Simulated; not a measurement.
# The complex V_O-C_P in YPO4 (I4_1/amd) at charge +2

One charge state (+2) of a complex in YPO4 (I4_1/amd), run in a cell of 48 host atoms with 1 site emptied and C put on another atom's site.

Main program and level: unnamed code; plane-wave PAW DFT, PBEsol; relaxation and single points of a defect supercell at fixed charge in a uniform background.

**1. Starting point**

The cell holds 47 atoms: 8 Y, 7 P, 1 C and 31 O. Its edges and angles: a = 9.138 Å, b = 9.138 Å, c = 9.746 Å, α = 57.8°, β = 57.8°, γ = 64.5°. It derives from YPO4 (space group I4_1/amd). Nearest the centre at fractional (0.792, 0.379, 0.208): C12 at 0.77 Å, O27 at 1.88 Å, O36 at 1.98 Å, O43 at 1.98 Å, Y7 at 2.59 Å, Y3 at 3.02 Å, O20 at 3.05 Å, O30 at 3.05 Å. The cell carries charge +2.

Coordinates:

```xyz
47
Lattice="0.0000 6.8917 6.0014 6.8917 0.0000 6.0014 6.8917 6.8917 0.0000" Properties=species:S:1:pos:R:3 pbc="T T T"
Y     0.0000    0.0000    0.0000
Y     3.4458    3.4458    3.0007
Y     6.8917    6.8917    6.0014
Y    10.3375   10.3375    9.0021
Y    10.3375    6.8917    4.5010
Y     6.8917    3.4458    7.5017
Y     3.4458    6.8917    4.5010
Y     6.8917   10.3375    7.5017
P     6.8917    3.4458    4.5010
P    10.3375    6.8917    7.5017
P     6.8917   10.3375    4.5010
C     3.4458    6.8917    7.5017
P     3.4458    3.4458    0.0000
P     6.8917    6.8917    3.0007
P     3.4458    3.4458    6.0014
P     6.8917    6.8917    9.0021
O     6.8917    5.6828    2.0330
O    10.3375    9.1286    5.0337
O     6.8917    5.6828    8.0343
O     3.4458    9.1286    5.0337
O    11.5464    6.8917    6.5340
O     1.2089    3.4458    3.5333
O     8.1006   10.3375    9.5347
O     5.6828    3.4458    3.5333
O     9.1286    6.8917    6.5340
O    12.5744   10.3375    9.5347
O     2.2369    6.8917    6.5340
O    10.3375    4.6547    5.0337
O     6.8917    8.1006    2.0330
O     3.4458    4.6547    5.0337
O     6.8917    8.1006    8.0343
O     9.1286    3.4458    6.9691
O     5.6828    6.8917    3.9684
O     9.1286   10.3375    6.9691
O     5.6828    6.8917    9.9698
O     3.4458    1.2089    2.4680
O     6.8917    4.6547    5.4687
O    10.3375    8.1006    8.4694
O     6.8917   11.5464    5.4687
O     6.8917    2.2369    5.4687
O     3.4458    5.6828    2.4680
O     6.8917    9.1286    5.4687
O    10.3375   12.5744    8.4694
O     8.1006    6.8917    3.9684
O     4.6547    3.4458    6.9691
O     8.1006    6.8917    9.9698
O     4.6547   10.3375    6.9691
```

Known beforehand: the electronic dielectric constant, (3.21, 3.21, 3.63), and the static one, (8.66, 8.66, 9.87), computed on the host (DFPT, PBEsol).

The cell's shortest repeat is 9.1 Å.

The total moment is held at 1 μB.

**2. Relaxing the atoms, PBEsol**

Each atom starts 0.05 Å or so off its site in a random direction: a symmetric start keeps its symmetry, and would miss off-centre moves and Jahn–Teller distortions. Forces are taken at the zone centre alone. The cell holds 2 electrons fewer than the neutral one, with a uniform background that keeps it neutral on the whole. The electron count is odd, so at least one spin is unpaired; this run locks the moment at 1 μB.

Contents of qp2_M1.relax/input.yaml:

```yaml
crystal:
  lattice:
    - [0.0, 6.89167327, 6.00136869]
    - [6.89167327, 0.0, 6.00136869]
    - [6.89167327, 6.89167327, 0.0]
  atoms:
    - { symbol: "Y", position: [0.0, 0.0, 0.0] }
    - { symbol: "Y", position: [0.25, 0.25, 0.25] }
    - { symbol: "Y", position: [0.5, 0.5, 0.5] }
    - { symbol: "Y", position: [0.75, 0.75, 0.75] }
    - { symbol: "Y", position: [0.125, 0.625, 0.875] }
    - { symbol: "Y", position: [0.375, 0.875, 0.125] }
    - { symbol: "Y", position: [0.625, 0.125, 0.375] }
    - { symbol: "Y", position: [0.875, 0.375, 0.625] }
    - { symbol: P, position: [0.125, 0.625, 0.375] }
    - { symbol: P, position: [0.375, 0.875, 0.625] }
    - { symbol: P, position: [0.625, 0.125, 0.875] }
    - { symbol: P, position: [0.875, 0.375, 0.125] }
    - { symbol: P, position: [0.0, 0.0, 0.5] }
    - { symbol: P, position: [0.25, 0.25, 0.75] }
    - { symbol: P, position: [0.5, 0.5, 0.0] }
    - { symbol: P, position: [0.75, 0.75, 0.25] }
    - { symbol: O, position: [0.0816684, 0.25708385, 0.74291615] }
    - { symbol: O, position: [0.3316684, 0.50708385, 0.99291615] }
    - { symbol: O, position: [0.5816684, 0.75708385, 0.24291615] }
    - { symbol: O, position: [0.8316684, 0.00708385, 0.49291615] }
    - { symbol: O, position: [0.2066684, 0.88208385, 0.7933316] }
    - { symbol: O, position: [0.4566684, 0.13208385, 0.0433316] }
    - { symbol: O, position: [0.7066684, 0.38208385, 0.2933316] }
    - { symbol: O, position: [0.9566684, 0.63208385, 0.5433316] }
    - { symbol: O, position: [0.13208385, 0.4566684, 0.36791615] }
    - { symbol: O, position: [0.38208385, 0.7066684, 0.61791615] }
    - { symbol: O, position: [0.63208385, 0.9566684, 0.86791615] }
    - { symbol: O, position: [0.88208385, 0.2066684, 0.11791615] }
    - { symbol: O, position: [0.00708385, 0.8316684, 0.6683316] }
    - { symbol: O, position: [0.25708385, 0.0816684, 0.9183316] }
    - { symbol: O, position: [0.50708385, 0.3316684, 0.1683316] }
    - { symbol: O, position: [0.75708385, 0.5816684, 0.4183316] }
    - { symbol: O, position: [0.1683316, 0.99291615, 0.3316684] }
    - { symbol: O, position: [0.4183316, 0.24291615, 0.5816684] }
    - { symbol: O, position: [0.6683316, 0.49291615, 0.8316684] }
    - { symbol: O, position: [0.9183316, 0.74291615, 0.0816684] }
    - { symbol: O, position: [0.0433316, 0.36791615, 0.13208385] }
    - { symbol: O, position: [0.2933316, 0.61791615, 0.38208385] }
    - { symbol: O, position: [0.5433316, 0.86791615, 0.63208385] }
    - { symbol: O, position: [0.7933316, 0.11791615, 0.88208385] }
    - { symbol: O, position: [0.11791615, 0.7933316, 0.2066684] }
    - { symbol: O, position: [0.36791615, 0.0433316, 0.4566684] }
    - { symbol: O, position: [0.61791615, 0.2933316, 0.7066684] }
    - { symbol: O, position: [0.86791615, 0.5433316, 0.9566684] }
    - { symbol: O, position: [0.24291615, 0.4183316, 0.75708385] }
    - { symbol: O, position: [0.49291615, 0.6683316, 0.00708385] }
    - { symbol: O, position: [0.74291615, 0.9183316, 0.25708385] }
    - { symbol: O, position: [0.99291615, 0.1683316, 0.50708385] }
  supercell: [1, 1, 1]
  defects: [{ vacancy: 22 }, { substitution: { at: 11, symbol: C } }]
total_charge: 2
basis:
  ecutwfc: 420
  xc_grid: 2
hamiltonian:
  xc: pbesol
kpoints:
  mp_grid: { grid: [1, 1, 1] }
magnetization:
  spin_polarized: true
  initial_magnetization: 1
  spin_locking: { lock_magnetization: hard }
scf:
  occupations: { method: fixed }
  max_iter: 60
output:
  forces: true
  charged_corrections:
    epsilon: [3.21, 3.21, 3.63]
    static_epsilon: [8.66, 8.66, 9.87]
    defect_position: [0.791602, 0.378926, 0.208398]
relax:
  f_tol: 0.02
  max_steps: 80
  random_displacement: { amplitude: 0.05, seed: 9408 }
checkpoint:
  write: "../qp2_M1.relax.run"
  compress: false
  write_wavefunctions: true
  write_every: 100000
```

On the command line:

```bash
> dft run input.yaml --threads 2 --pin off --max-ram 3768MiB --backend cpu --events-out ev --progress --plain --runs-dir out
```

Numbers of over 12 decimals in the logs are rounded to 6 here.

The log of the run:

```text
[... repeated set-up lines and file paths are left out, and long positions are rounded to six places ...]
Engine: dft, aarch64-unknown-linux-gnu
Pseudopotentials: kind: paw
Pseudopotential: Y, paw, valence charge 11, recommended cutoff 420 eV (normal), Y.paw
Pseudopotential: P, paw, valence charge 5, recommended cutoff 420 eV (normal), P.paw
Pseudopotential: C, paw, valence charge 4, recommended cutoff 420 eV (normal), C.paw
Pseudopotential: O, paw, valence charge 6, recommended cutoff 420 eV (normal), O.paw
Functional definition: PBEsol
  exchange = pbesol_x
  correlation = pbesol_c
Crystal: 47 atoms, lattice volume = 570.072 Å³
Basis set: ecut = 420 eV, 11153 PW (Γ), exchange–correlation on 128×128×144 points (8 copies of the dense FFT grid, shifted against one another)
Bands: 203, of which v1, the nominal top of the filled ones, is band 156 counted from 1 (155 counted from 0)
Symmetry: 1 space group operations
k-points: 1
Non-local potential: Y, projectors of the file, l = 0: 3, l = 1: 2, l = 2: 2, l = 3: 1
Non-local potential: P, projectors of the file, l = 0: 2, l = 1: 2, l = 2: 2
Non-local potential: C, projectors of the file, l = 0: 2, l = 1: 2, l = 2: 1
Non-local potential: O, projectors of the file, l = 0: 2, l = 1: 2, l = 2: 1
PAW form: soft (Blöchl's): semilocal exchange-correlation on the pseudo side does not see the compensation charge
PAW frozen core: Y, regenerated for the run's functional, and the local potential with it (the file was generated under x = pbe(κ = 0.804, μ = 0.219515), c = pbe(β = 0.066725))
PAW frozen core: P, regenerated for the run's functional, and the local potential with it (the file was generated under x = pbe(κ = 0.804, μ = 0.219515), c = pbe(β = 0.066725))
PAW frozen core: C, regenerated for the run's functional, and the local potential with it (the file was generated under x = pbe(κ = 0.804, μ = 0.219515), c = pbe(β = 0.066725))
PAW frozen core: O, regenerated for the run's functional, and the local potential with it (the file was generated under x = pbe(κ = 0.804, μ = 0.219515), c = pbe(β = 0.066725))
PAW one-centre angular grid: Y, 590 points (default); XC on 64 Gauss nodes
PAW one-centre angular grid: P, 110 points (default); XC on 64 Gauss nodes
PAW one-centre angular grid: C, 110 points (default); XC on 64 Gauss nodes
PAW one-centre angular grid: O, 110 points (default); XC on 64 Gauss nodes
Initial density: superposition of atomic densities (chi_scale 0.1, normalization cell, long waves kept (reshape's long-wave potential 0.08 eV rms))
Starting moments: Σ|m| = 1 μB on 47 of 47 sites
Initial wavefunctions: pseudopotential atomic-orbital guess
Functional: x = pbesol(κ = 0.804, μ = 0.123457), c = pbesol(β = 0.046)
SCF iter   1: F=—  HF=-53270.386879 eV  |F-HF|=—  |Δ(HF+E_count)|=         —  Δρ=5.12e-2 (↑4.75e-2 ↓5.12e-2)  dr2=8.18e1  dr2_m=3.93e-1  M=1.000 μB ∫|m|=1.049 μB  β_m=0.30  ethr=3.10e-3  ⟨swp⟩=5.0  Hψ=1202  notcnv=0  defer=86
preconditioner: auto → Resta (q_TF=auto, 2.466 Å⁻¹)  ε∞=3.8  [insulator: Δε(μ)=0.515 eV  Ē_g=15.987 eV  n_scr=152 (ndim 8)  ℏωp=26.7 eV  f_vac=0.000  ε∞_Penn≈3.8]
spin=Collinear: Resta preconditioning applied to the charge; magnetization (m = ρ↑ − ρ↓) channel mixes plain (no charge-response kernel on spin).
SCF iter   2: F=—  HF=-53254.384742 eV  |F-HF|=—  |Δ(HF+E_count)|=    1.60e1  Δρ=2.86e-2 (↑2.83e-2 ↓2.86e-2)  dr2=2.69e1  dr2_m=5.70e-2  M=1.000 μB ∫|m|=1.106 μB  β_m=0.45  ethr=3.10e-3  ⟨swp⟩=3.5  Hψ=682  notcnv=0  defer=90
SCF iter   3: F=—  HF=-53247.957511 eV  |F-HF|=—  |Δ(HF+E_count)|=    6.43e0  Δρ=2.94e-2 (↑1.77e-2 ↓2.94e-2)  dr2=1.48e1  dr2_m=3.80e-1  M=1.000 μB ∫|m|=1.186 μB  β_m=0.40  ethr=3.10e-3  ⟨swp⟩=3.5  Hψ=730  notcnv=0  defer=90
SCF iter   4: F=—  HF=-53246.808622 eV  |F-HF|=—  |Δ(HF+E_count)|=    1.15e0  Δρ=1.20e-2 (↑9.71e-3 ↓1.20e-2)  dr2=2.64e0  dr2_m=3.10e-2  M=1.000 μB ∫|m|=1.156 μB  β_m=0.43  ethr=3.10e-3  ⟨swp⟩=3.5  Hψ=566  notcnv=0  defer=91
SCF iter   5: F=—  HF=-53246.467645 eV  |F-HF|=—  |Δ(HF+E_count)|=   3.41e-1  Δρ=7.13e-3 (↑4.51e-3 ↓7.13e-3)  dr2=7.22e-1  dr2_m=2.65e-2  M=1.000 μB ∫|m|=1.177 μB  β_m=0.42  ethr=8.48e-4  ⟨swp⟩=3.0  Hψ=614  notcnv=0  defer=91
SCF iter   6: F=—  HF=-53246.401458 eV  |F-HF|=—  |Δ(HF+E_count)|=   6.62e-2  Δρ=3.71e-3 (↑1.96e-3 ↓3.71e-3)  dr2=1.90e-1  dr2_m=1.24e-2  M=1.000 μB ∫|m|=1.185 μB  β_m=0.54  ethr=2.32e-4  ⟨swp⟩=2.5  Hψ=518  notcnv=0  defer=91
SCF iter   7: F=—  HF=-53246.414664 eV  |F-HF|=—  |Δ(HF+E_count)|=   1.32e-2  Δρ=2.86e-3 (↑1.36e-3 ↓2.86e-3)  dr2=9.99e-2  dr2_m=6.67e-3  M=1.000 μB ∫|m|=1.190 μB  β_m=0.48  ethr=6.12e-5  ⟨swp⟩=3.0  Hψ=564  notcnv=0  defer=91
SCF iter   8: F=—  HF=-53246.412457 eV  |F-HF|=—  |Δ(HF+E_count)|=   2.21e-3  Δρ=9.12e-4 (↑6.78e-4 ↓9.12e-4)  dr2=1.07e-2  dr2_m=9.21e-4  M=1.000 μB ∫|m|=1.192 μB  β_m=0.55  ethr=3.21e-5  ⟨swp⟩=2.5  Hψ=523  notcnv=0  defer=91
SCF iter   9: F=—  HF=-53246.416428 eV  |F-HF|=—  |Δ(HF+E_count)|=   3.97e-3  Δρ=6.61e-4 (↑4.42e-4 ↓6.61e-4)  dr2=6.71e-3  dr2_m=2.92e-4  M=1.000 μB ∫|m|=1.192 μB  β_m=0.49  ethr=3.45e-6  ⟨swp⟩=3.0  Hψ=662  notcnv=0  defer=91
SCF iter  10: F=—  HF=-53246.418059 eV  |F-HF|=—  |Δ(HF+E_count)|=   1.63e-3  Δρ=2.42e-4 (↑1.51e-4 ↓2.42e-4)  dr2=8.17e-4  dr2_m=4.01e-5  M=1.000 μB ∫|m|=1.191 μB  β_m=0.53  ethr=2.16e-6  ⟨swp⟩=2.0  Hψ=604  notcnv=0  defer=91
SCF iter  11: F=—  HF=-53246.418476 eV  |F-HF|=—  |Δ(HF+E_count)|=   4.18e-4  Δρ=1.98e-4 (↑1.00e-4 ↓1.98e-4)  dr2=5.21e-4  dr2_m=2.84e-5  M=1.000 μB ∫|m|=1.191 μB  β_m=0.45  ethr=2.63e-7  ⟨swp⟩=2.5  Hψ=511  notcnv=0  defer=91
SCF iter  12: F=—  HF=-53246.418525 eV  |F-HF|=—  |Δ(HF+E_count)|=   4.85e-5  Δρ=5.65e-5 (↑4.71e-5 ↓5.65e-5)  dr2=5.13e-5  dr2_m=3.44e-6  M=1.000 μB ∫|m|=1.190 μB  β_m=0.54  ethr=1.68e-7  ⟨swp⟩=2.0  Hψ=508  notcnv=0  defer=91
SCF iter  13: F=—  HF=-53246.418557 eV  |F-HF|=—  |Δ(HF+E_count)|=   3.24e-5  Δρ=3.62e-5 (↑2.44e-5 ↓3.62e-5)  dr2=2.02e-5  dr2_m=7.81e-7  M=1.000 μB ∫|m|=1.190 μB  β_m=0.60  ethr=1.65e-8  ⟨swp⟩=2.0  Hψ=505  notcnv=0  defer=91
SCF iter  14: F=—  HF=-53246.418571 eV  |F-HF|=—  |Δ(HF+E_count)|=   1.43e-5  Δρ=1.68e-5 (↑1.68e-5 ↓1.22e-5)  dr2=5.38e-6  dr2_m=1.80e-7  M=1.000 μB ∫|m|=1.189 μB  β_m=0.66  ethr=3.22e-9  ⟨swp⟩=4.0  Hψ=1057  notcnv=0
SCF iter  15: F=—  HF=-53246.418574 eV  |F-HF|=—  |Δ(HF+E_count)|=   2.46e-6  Δρ=1.16e-5 (↑8.32e-6 ↓1.16e-5)  dr2=2.18e-6  dr2_m=8.22e-8  M=1.000 μB ∫|m|=1.189 μB  β_m=0.59  ethr=1.73e-9  ⟨swp⟩=3.0  Hψ=913  notcnv=0
SCF iter  16: F=-53246.418574 eV  HF=-53246.418574 eV  |F-HF|=9.32e-8  |Δ(HF+E_count)|=   2.22e-7  Δρ=3.68e-6 (↑3.68e-6 ↓2.96e-6)  dr2=2.05e-7  dr2_m=2.07e-8  M=1.000 μB ∫|m|=1.189 μB  ethr=7.02e-10  ⟨swp⟩=3.0  Hψ=858  notcnv=0
SCF 1 converged in 16 iterations: F = -53246.418574 eV  dr2 = 2.05e-7
  greatest PAW one-centre occupation: 0.993 electrons in one spin orbital (limit 2), on the Y atom at site 5 (counted from 0), in its partial waves of l = 0
relax step   1: F+E_penalty+E_count = -53246.41857405 eV  Δ(F+E_penalty+E_count) = +0.000e0 eV  max|allowed force component| = 7.269e0 eV/Å  Δτ_max = 0.0000 Å  (16 SCF iters, dr2 threshold 1.00e-5 eV, accepted)
[... the SCF cycles and remarks between the steps are left out from here to the last step ...]
relax step   2: F+E_penalty+E_count = -53250.01728812 eV  Δ(F+E_penalty+E_count) = -3.599e0 eV  max|allowed force component| = 4.847e0 eV/Å  Δτ_max = 0.1921 Å  (9 SCF iters, dr2 threshold 1.00e-4 eV, accepted)
relax step   3: F+E_penalty+E_count = -53252.52589453 eV  Δ(F+E_penalty+E_count) = -2.509e0 eV  max|allowed force component| = 1.942e0 eV/Å  Δτ_max = 0.1950 Å  (10 SCF iters, dr2 threshold 1.00e-4 eV, accepted)
relax step   4: F+E_penalty+E_count = -53252.71973527 eV  Δ(F+E_penalty+E_count) = -1.938e-1 eV  max|allowed force component| = 9.113e-1 eV/Å  Δτ_max = 0.1943 Å  (10 SCF iters, dr2 threshold 1.00e-4 eV, accepted)
relax step   5: F+E_penalty+E_count = -53252.79534412 eV  Δ(F+E_penalty+E_count) = -7.561e-2 eV  max|allowed force component| = 1.355e-1 eV/Å  Δτ_max = 0.0334 Å  (7 SCF iters, dr2 threshold 1.00e-4 eV, accepted)
relax step   6: F+E_penalty+E_count = -53252.79954276 eV  Δ(F+E_penalty+E_count) = -4.199e-3 eV  max|allowed force component| = 8.739e-2 eV/Å  Δτ_max = 0.0372 Å  (9 SCF iters, dr2 threshold 1.15e-6 eV, accepted)
relax step   7: F+E_penalty+E_count = -53252.80049208 eV  Δ(F+E_penalty+E_count) = -9.493e-4 eV  max|allowed force component| = 9.784e-3 eV/Å  Δτ_max = 0.0097 Å  (8 SCF iters, dr2 threshold 4.77e-7 eV, accepted)
iter 1 solved again at ethr=7.72e-12 eV; its pass at ethr=3.10e-3 eV (dr2=2.40e-8 eV) is discarded
SCF iter   1: F=—  HF=-53252.800492 eV  |F-HF|=—  |Δ(HF+E_count)|=         —  Δρ=1.34e-6 (↑1.14e-6 ↓1.34e-6)  dr2=2.39e-8  dr2_m=6.06e-10  M=1.000 μB ∫|m|=1.161 μB  β_m=0.30  ethr=7.72e-12  ⟨swp⟩=1.0  Hψ=940  notcnv=0  defer=87
SCF iter   2: F=-53252.800492 eV  HF=-53252.800492 eV  |F-HF|=1.25e-8  |Δ(HF+E_count)|=   5.59e-9  Δρ=8.24e-7 (↑7.96e-7 ↓8.24e-7)  dr2=1.09e-8  dr2_m=2.13e-10  M=1.000 μB ∫|m|=1.161 μB  ethr=7.68e-12  ⟨swp⟩=3.0  Hψ=713  notcnv=0
SCF 8 converged in 2 iterations: F = -53252.800492 eV  dr2 = 1.09e-8
relax step   8: F+E_penalty+E_count = -53252.80049208 eV  Δ(F+E_penalty+E_count) = -6.155e-9 eV  max|allowed force component| = 9.789e-3 eV/Å  Δτ_max = 0.0000 Å  (2 SCF iters, accepted)
NSCF: frozen V_eff on 1 k-points
the band table was solved once a step of the walk had ended and its energy, with any forces and stress, was formed, with the checks that follow a solve (2008 applications of the Hamiltonian). They found nothing against the state; [...]
SCF converged after 2 iterations
Magnetization: 1.0000 μB (156.0000 up, 155.0000 down)
Absolute magnetization: 1.1616 μB (∫|ρ↑−ρ↓|, with the PAW one-centre terms)
Spin contamination: 0.0006 ħ² per cell (⟨S²⟩ above its minimum at these occupations)
Per-site moments (μB) at R_I (Å): [(-0.00133821, 0.932106), (-0.00128844, 0.946586), (-0.000987222, 0.902194), [... 44 left out ...]
Free energy (F): -53252.800492 eV
Harris-Foulkes:  -53252.800492 eV  (|F-HF|=1.25e-8)
Internal energy: -53252.800492 eV  (E = F + TS)
E sigma→0 (E₀):  -53252.800492 eV
Fermi energy:    6.280818 (↑ 6.280818, ↓ 6.122869) eV
--- Per-component energies (eV) ---
  E_band       = -1306.282777
  E_kinetic    = 8533.343014
  E_local      = -17255.759278  (includes V_loc(G=0)·N_el)
  E_nonlocal   = 2143.498443
  E_hartree    = 5936.047858
  E_xc         = -4119.563508
  E_vxc        = -4983.951023  (∫ρ·V_xc dr)
  E_paw        = -30893.549790  (= ΣΔE_a)
  E_vpaw       = -1615.587594  (= ΣTr[D̂ρ^β])
  E_aug_tail   = 0.077528  (compensation charges beyond the density's cutoff)
  E_ewald      = -17599.522638
  E_core_change = 2.627880  (= ΣΔE_core)
  E_smearing   = -0.000000  (= −TS)
  E_closure    = -0.000000  (closes the sum)
  E_deformation_potential = 32.070629  (in the stress; not in F)
  Σ components = -53252.800492   (vs F -53252.800492, Δ=0.00e0)
--- Forces (eV/Å), atoms counted from 1 ---
  atom   1  Y     -0.00468256     0.00074358     0.00052194
  atom   2  Y      0.00036062     0.00069696    -0.00132327
  atom   3  Y     -0.00131050     0.00200863     0.00077228
  [... 3 atoms left out ...]
  atom   7  Y     -0.00362988    -0.00126373     0.00326994
  [... 4 atoms left out ...]
  atom  12  C      0.00355996    -0.00167661     0.00979064
  [... 6 atoms left out ...]
  atom  19  O      0.00418879    -0.00340959     0.00342357
  atom  20  O     -0.00012362     0.00164233    -0.00063191
  [... 6 atoms left out ...]
  atom  27  O     -0.00439140     0.00142041    -0.00911440
  [... 2 atoms left out ...]
  atom  30  O      0.00079265    -0.00151321    -0.00029753
  atom  31  O      0.00409162     0.00348587     0.00337002
  [... 4 atoms left out ...]
  atom  36  O     -0.00184157    -0.00422113     0.00465612
  [... 6 atoms left out ...]
  atom  43  O      0.00211916    -0.00221330    -0.00180748
  [... 4 atoms left out ...]
  max |Σ_I F_I| component: 8.20e-5 eV/Å
--- Charged-cell corrections in eV (Makov–Payne, q = +2.000 e, ε = [8.660, 8.660, 9.870]) ---
  F (periodic)     = -53252.800492  (uncorrected; the corrections below are reported, never added to it)
  E_corr1          = +1.108900  (monopole, q²α_M/2ε̄L, of the cell on which ε is isotropic)
  F Makov-Payne    = -53251.691592  (F + E_corr1; no measured alignment; for a localised charge, not one spread in a band: unchecked)
  no potential alignment in this run, which stands beside a crystal: run the host's input off dft write-host-input, and read the two finished runs by dft place-levels (neither reads a slab, a wire or a sheet, whose cell leaves a vacuum)
--- Band table (eV) ---
  k-point 0 ↑: bands = ["-33.5513", "-33.4431", "-33.3220", "-33.2637", [... 195 left out ...] "15.8789", "15.9714", "15.9844", "16.0319"]
  k-point 0 ↓: bands = ["-33.5529", "-33.4443", "-33.3236", "-33.2649", [... 195 left out ...] "15.8919", "15.9839", "15.9973", "16.0450"]
--- Relaxed structure (8 steps of the walk, 8 accepted, 0 SCFs on fresh bases) ---
  F+E_penalty+E_count = -53252.80049208 eV   max|allowed force component| = 9.789e-3 eV/Å
  atoms:
    - { symbol: Y, position: [0.001396, 0.001239, -0.000870] }
    - { symbol: Y, position: [0.247617, 0.249502, 0.253091] }
    - { symbol: Y, position: [0.487174, 0.511135, 0.513352] }
    [... 3 atoms left out ...]
    - { symbol: Y, position: [0.625910, 0.114553, 0.374782] }
    [... 4 atoms left out ...]
    - { symbol: C, position: [0.930602, 0.365122, 0.070137] }
    [... 6 atoms left out ...]
    - { symbol: O, position: [0.583850, 0.748843, 0.242789] }
    - { symbol: O, position: [0.825281, 0.015012, 0.493635] }
    [... 6 atoms left out ...]
    - { symbol: O, position: [0.878416, 0.225987, 0.122220] }
    [... 2 atoms left out ...]
    - { symbol: O, position: [0.507025, 0.333221, 0.175401] }
    - { symbol: O, position: [0.757793, 0.574881, 0.416654] }
    [... 4 atoms left out ...]
    - { symbol: O, position: [0.038043, 0.357873, 0.121874] }
    [... 6 atoms left out ...]
    - { symbol: O, position: [0.879144, 0.517057, 0.962491] }
    [... 4 atoms left out ...]
```

The job ended after 98 s (2 threads of Arm Neoverse V2, shared host; peak memory 1.1 GiB; 3.2 min of CPU time).

[end of part 1 of 2]

[Logs are printed without paths, hosts, clocks, repeated set-up lines and the standing remarks that a program may print on its own settings, such as how far it seeks lower states.]

[Hosts, paths, dates, database ids (printed as entryN), source tags and the programs' standing remarks are cut or masked in the printed files.]

[A defect's name tells the site on which it was built; relaxed atoms can leave that site.]

[For some hosts the program warned that the k-mesh of the response run may be too coarse for force constants and the static dielectric constant; such warnings are not shown here.]
